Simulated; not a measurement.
# Effective band structure of Ti2Ga, part 2 of 2

How much of the parent's band structure survives the superstructure in Ti2Ga?

DFT, LDA, plane-wave PAW, default files, scalar-relativistic.

So far: The starting structure; Unfolding onto the small cell.

### Step 2. Unfolding onto the small cell (continued)

Sums over each group's atoms; left-over states aren't shared out by site. Site centres, by row:

```csv
group,element,shell,occupied states,centre of occupied part (eV),centre up to the window's top (eV)
Ga1,Ga,4s,2.483,-6.164,-6.037
Ga1,Ga,4p,4.877,-2.228,-1.962
Ga1,Ga,3d,19.95,-14.11,-14.1
Ti3,Ti,4s,1.222,-4.105,-3.837
Ti3,Ti,3d,5.863,-1.314,-0.4815
Ti5,Ti,4s,1.107,-5.157,-4.447
Ti5,Ti,3d,5.978,-1.556,-0.2273
```

Recipe: projected DOS times atomic cross section and asymmetry factor (linear light, 0° from the polarisation), occupied states only, Fermi edge at 77 K, a Lorentzian width of 0.1 eV growing by 0.08 eV per eV of binding energy, and a resolution of 0.3 eV. Curves are cut 10 eV under the photon energy, above any shell that the free atom's threshold puts out of reach, or at the lower edge of the window: 11.2 eV at 21.2 eV, 15.7 eV at 40.8 eV, 15.7 eV at 1486.7 eV and 15.7 eV at 5950 eV. A star in tables and legends marks shells that hold the states left over by the projection (0.7 % of the filled ones), a stand-in for orbitals that the files don't project on. Matrix elements of the solid and inelastic losses aren't modelled, nor non-dipole terms, which matter above 3 keV.

How the area divides among the shells (%):

```csv
shell,21.2 eV,40.8 eV,1486.7 eV,5950 eV
Ga 4s,0.2,1.1,6.2,40.8
Ga 4p,12.3,0.8,3.8,8.5
Ga 3d,0.0,14.8,84.9,38.2
Ti 4s,1.4,1.0,2.3,11.7
Ti 3d,86.1,82.3,2.7,0.8
```

Cross sections used, in Mb an electron:

```csv
shell,21.2 eV,40.8 eV,1486.7 eV,5950 eV
Ga 4s,0.0091,0.067,5.8e-4,3.3e-5
Ga 4p,0.35,0.035,2.1e-4,5.0e-6
Ga 3d,-,0.40,0.0015,7.6e-6
Ti 4s,0.081,0.061,2.3e-4,1.0e-5
Ti 3d,2.5,2.0,9.2e-5,3.0e-7
```

States with weight above 0.08 nearest the zero at Γ of the zone, within the window kept, -8.7 to 2.0 eV (levels that the program groups as degenerate share a row):

```csv
E (eV),"weight, total"
-8.73,0.92
-5.64,0.31
-2.51,1.06
-1.24,0.93
-1.08,1.28
-0.88,0.46
-0.52,1.10
1.41,0.89
1.74,0.64
```

States with weight above 0.08 nearest the zero at M of the zone, within the window kept, -8.7 to 2.0 eV (levels that the program groups as degenerate share a row):

```csv
E (eV),"weight, total"
-1.43,0.15
-1.13,0.24
-1.02,0.88
-0.32,0.74
-0.10,0.34
0.09,0.92
0.63,0.29
0.83,0.09
0.98,0.61
1.00,0.43
```

States with weight above 0.08 nearest the zero at K of the zone, within the window kept, -8.7 to 2.0 eV (levels that the program groups as degenerate share a row):

```csv
E (eV),"weight, total"
-1.34,0.17
-1.34,0.17
-1.18,0.24
-0.39,0.93
0.05,0.71
0.05,0.71
0.23,0.13
0.79,0.69
0.92,0.18
0.92,0.18
```

States with weight above 0.08 nearest the zero at A of the zone, within the window kept, -8.7 to 2.0 eV (levels that the program groups as degenerate share a row):

```csv
E (eV),"weight, total"
-8.73,0.09
-5.64,0.69
-3.11,0.95
-2.51,0.94
-1.08,0.72
-0.88,1.54
-0.52,0.90
1.41,1.11
1.74,0.36
```

At this lattice the functional leaves a pressure of -8.5 GPa, which narrows the bands against the functional's own equilibrium. At the Fermi level the DOS is 7.52 states/eV a cell, and on the broadened curves Ti 3d holds 90 % of the total there.

### Step 3. Other settings: scf.mixing.preconditioner = "none"

This step: DFT, LDA, plane-wave PAW, default files, scalar-relativistic; changed: scf.mixing.preconditioner = "none".

Some settings are changed to see whether the read-outs move.

input.yaml reads:

```yaml
crystal:
  lattice:
    - [4.51, 0.0, 0.0]
    - [-2.255, 3.9057745711, 0.0]
    - [0.0, 0.0, 5.5]
  atoms:
    - { symbol: Ga, position: [0.6666666667, 0.3333333333, 0.75] }
    - { symbol: Ga, position: [0.3333333333, 0.6666666667, 0.25] }
    - { symbol: Ti, position: [0.0, 0.0, 0.5] }
    - { symbol: Ti, position: [0.0, 0.0, 0.0] }
    - { symbol: Ti, position: [0.6666666667, 0.3333333333, 0.25] }
    - { symbol: Ti, position: [0.3333333333, 0.6666666667, 0.75] }
kpoints:
  mp_grid: { grid: [12, 12, 6] }
scf:
  occupations: { method: fermi_dirac, width: 0.05 }
  n_extra_bands: 10
  mixing: { preconditioner: none }
hamiltonian:
  xc: lda
  pseudopotentials: { kind: paw }
output:
  forces: true
  stress: true
  eigenstates:
    kpoints:
      - [0.0, 0.0, 0.0]
      - [0.125, 0.0, 0.0]
      - [0.25, 0.0, 0.0]
      - [0.375, 0.0, 0.0]
      - [0.5, 0.0, 0.0]
      - [0.4166665, 0.1666665, 0.0]
      - [0.333333, 0.333333, 0.0]
      - [0.24999975, 0.24999975, 0.0]
      - [0.1666665, 0.1666665, 0.0]
      - [0.08333325, 0.08333325, 0.0]
      - [0.0, 0.0, 0.25]
      - [0.0, 0.0, 0.5]
      - [0.0, 0.0, -0.25]
    e_range: [-9.0, 4.0]
    unfold: { supercell_matrix: [[1, 0, 0], [0, 1, 0], [0, 0, 2]] }
```

Command:

```
$ dft run input.yaml --threads 4 --pin off --max-ram 10240MiB --backend cpu --events-out ev --progress --plain --runs-dir out
```

Numbers of over 12 decimals in the logs are rounded to 6 here.

Output:

```text
[...]
Crystal: 6 atoms, lattice volume = 96.883 Å³
Basis set: ecut = 420 eV, 1873 PW (Γ)
Bands: 47, of which v1, the nominal top of the filled ones, is band 37 counted from 1 (36 counted from 0)
Symmetry: 24 space group operations
[...]
k-points: 76 of 864
[...]
SCF iter   1: F=—  HF=-17217.822485 eV  |F-HF|=—  |Δ(HF+E_count)|=         —  Δρ=1.01e-2  dr2=1.35e-1  ethr=1.77e-3  ⟨swp⟩=5.9  Hψ=14224  notcnv=0
[...]
SCF iter   8: F=-17217.808027 eV  HF=-17217.808027 eV  |F-HF|=3.75e-8  |Δ(HF+E_count)|=   1.29e-7  Δρ=9.73e-6  dr2=6.56e-8  ethr=1.35e-10  ⟨swp⟩=7.6  Hψ=13736  notcnv=0
SCF 1 converged in 8 iterations: F = -17217.808027 eV  dr2 = 6.56e-8
[...]
NSCF: frozen V_eff on 13 k-points
SCF converged after 8 iterations
Free energy (F): -17217.808027 eV
[...]
Internal energy: -17217.749889 eV  (E = F + TS)
E sigma→0 (E₀):  -17217.778958 eV
Entropy (-TS):   -0.058138 eV (-9.690 meV/atom)
Fermi energy:    12.991376 eV
[...]
--- Stress (GPa, compression-positive) ---
       -7.874744      -0.000000       0.000000
        0.000000      -7.874744       0.000000
        0.000000       0.000000      -9.740809
  P = ⅓ Tr σ = -8.4968 GPa (-84.968 kbar)
--- Band table (eV; the first three rows and the last of 76) ---
  k-point 0: bands = [... 33 lower, 11.9162, 12.1176, 12.1176, 12.4777, 12.4777, 14.3995, 14.3995, 14.7365, ... 6 higher]
  k-point 1: bands = [... 33 lower, 11.8591, 12.3959, 12.3959, 12.4954, 12.4954, 14.3996, 14.5256, 14.5256, ... 6 higher]
  k-point 2: bands = [... 33 lower, 11.9057, 12.5528, 12.5528, 12.5961, 12.5961, 13.9270, 14.8514, 14.8514, ... 6 higher]
  k-point 75: bands = [... 33 lower, 11.8030, 12.9736, 12.9736, 13.0254, 13.0254, 13.5207, 13.5207, 14.1951, ... 6 higher]
```

The job ended after 4.7 s (4 threads of Intel Xeon Platinum 8488C (Sapphire Rapids), shared host; peak memory 0.65 GiB).

A(k,E), total over k along the path and E. Zero: Fermi level.

Ten even steps from '0' (0.01 eV⁻¹) to '9' (3.68 eV⁻¹), each cell a mean:
```
444334754444143343357
334433434333323466456
001344431001000015776
001244531000100001225
225655576325652234362
686434135865248985231
832251211384124345938
131321011213540114462
234102113423731333243
323000113233143341003
000000011000003310000
000212320000000001000
000011000000000000100
000000000000000000000
000000000000000000000
111000000110002210000
001211121000010011000
000034510000010000111
000021030000000000000
000300001000300000000
003000002001000000000
230000000323000000000
```
Columns: k along the path (Å⁻¹) from 0 to 4.61 (not evenly spaced); rows upwards: E (eV) from -8.7 to 1.88.

Peaks of A(k,E) at the labelled points: for each region the eleven nearest the zero at most, each over 6 % of that point's highest, and the highest may be left out; weight and spread sum the levels within three half widths or 0.3 eV, so near peaks share levels. Peaks of the spectral function, the first 40 of 46 rows:

```csv
point,weight on,E (eV),A (1/eV),weight near the peak,rms spread of levels (eV)
Γ,total,-5.64,0.677,0.309,0
Γ,total,-2.5,2.348,1.063,0
Γ,total,-1.1,4.225,2.668,0.124
Γ,total,-0.52,2.799,1.562,0.164
Γ,total,1.42,2.28,1.526,0.166
Γ,total,1.74,1.952,1.526,0.166
M,total,-6.9,1.924,1.535,0.229
M,total,-6.46,1.669,0.699,0
M,total,-3.94,1.387,0.637,0
M,total,-1.98,0.587,0.168,0
M,total,-1.44,1.989,1.908,0.201
M,total,-1.04,2.603,1.908,0.201
M,total,-0.3,2.255,1.999,0.186
M,total,0.08,2.637,1.999,0.186
M,total,0.98,2.61,1.42,0.143
M,total,1.68,1.46,0.921,0.18
K,total,-6.52,3.23,1.516,0
K,total,-3.72,2.062,0.953,0
K,total,-2.46,1.235,0.541,0
K,total,-1.3,1.139,0.585,0.08
K,total,-0.38,2.421,2.354,0.212
K,total,0.06,3.499,2.484,0.221
K,total,0.82,2.304,1.047,0.061
K,total,1.64,3.149,3.227,0.249
A,total,-5.64,1.487,0.691,0
A,total,-3.1,2.163,0.946,0
A,total,-2.5,2.168,0.937,0
A,total,-0.88,4.175,3.229,0.214
A,total,-0.54,2.563,2.438,0.174
A,total,1.42,2.596,1.474,0.145
L,total,-6.9,0.423,0.465,0.22
L,total,-6.46,0.685,0.301,0
L,total,-3.94,0.816,0.363,0
L,total,-2,2.103,0.832,0
L,total,-1.4,3.788,3.092,0.143
L,total,-1.18,4.416,3.092,0.143
L,total,-0.1,1.941,1.001,0.116
L,total,0.86,3.64,2.58,0.143
L,total,1.68,1.67,1.079,0.18
H,total,-6.52,1.042,0.484,0
```

Levels are drawn here with a half width of 0.15 eV, so heights of A(k,E) don't compare between steps with other widths.

The free energy moves by 0.0 meV an atom against the base run.

### Step 4. Summary of results

```yaml
least_gap_of_the_main_run_on_its_meshes_and_path: under 0.05 eV or none
weight_of_the_stored_levels_near_the_edges_6_ev_each_way_at_most_held_by_levels_of_under_half_a_state: 25 %, in 6.2 levels a point
strongest_listed_peak_within_13_ev_of_the_zero_at_1486p7_ev: 6.3 eV binding, mostly Ga 4s
strongest_listed_peak_within_13_ev_of_the_zero_at_21p2_ev: 0.3 eV binding, mostly Ti 3d
ti_3d_centre_of_the_filled_part: -1.44 eV (3.0 states an atom)
```

What this shows: In Ti2Ga, 37 % of the unfolded weight of the stored levels near the edges (6 eV each way at most) lies in levels of weight 0.8 or more, which follow one band of the small cell, and 25 % in levels under 0.5; close or degenerate levels can share a band's weight without a visible splitting, and the cell has no clear gap on its mesh. At 21.2 eV the valence spectrum has its highest listed peaks within 10.8 eV at 0.3 eV (Ti 3d) and 1.3 eV (Ti 3d). At 1486.7 eV the valence spectrum has its highest listed peaks within 13 eV at 0.4 eV (Ti 3d), 1.3 eV (Ga 4p) and 6.3 eV (Ga 4s), and the deeper Ga 3d line at 14.2 eV is higher still (without the spin–orbit splitting that a measurement shows). The shell named is the one with most of the intensity, cross sections included, not always the one with most states there. In the main run, from 1486.7 eV towards hard X-rays the Ga 4s share grows by 35 points, as its cross section falls more slowly with photon energy than those of the shells it gains on. Semilocal functionals put filled localised shells such as Ga 3d too near the top of the filled states. The small cell is a construct: the lattice that results if the sites told apart by the superstructure are taken as alike. No such crystal need exist. Point labels of the unfolded spectra are those of the small cell's ideal zone; band tables of other cells use their own zones, and a strained cell shifts the points a little. In an ordered cell, fractional weights come from the new period, which folds the small cell's bands onto each other and mixes them.

[Logs are printed without paths, hosts, clocks, repeated set-up lines and the standing remarks that a program may print on its own settings, such as how far it seeks lower states.]

[Hosts, paths, dates, database ids (printed as entryN), source tags and the programs' standing remarks are cut or masked in the printed files.]

[Maps of the electrostatic potential energy from the program leave out the sawtooth potential of an applied field or a dipole correction, so their vacuum need not be flat; work functions include it.]
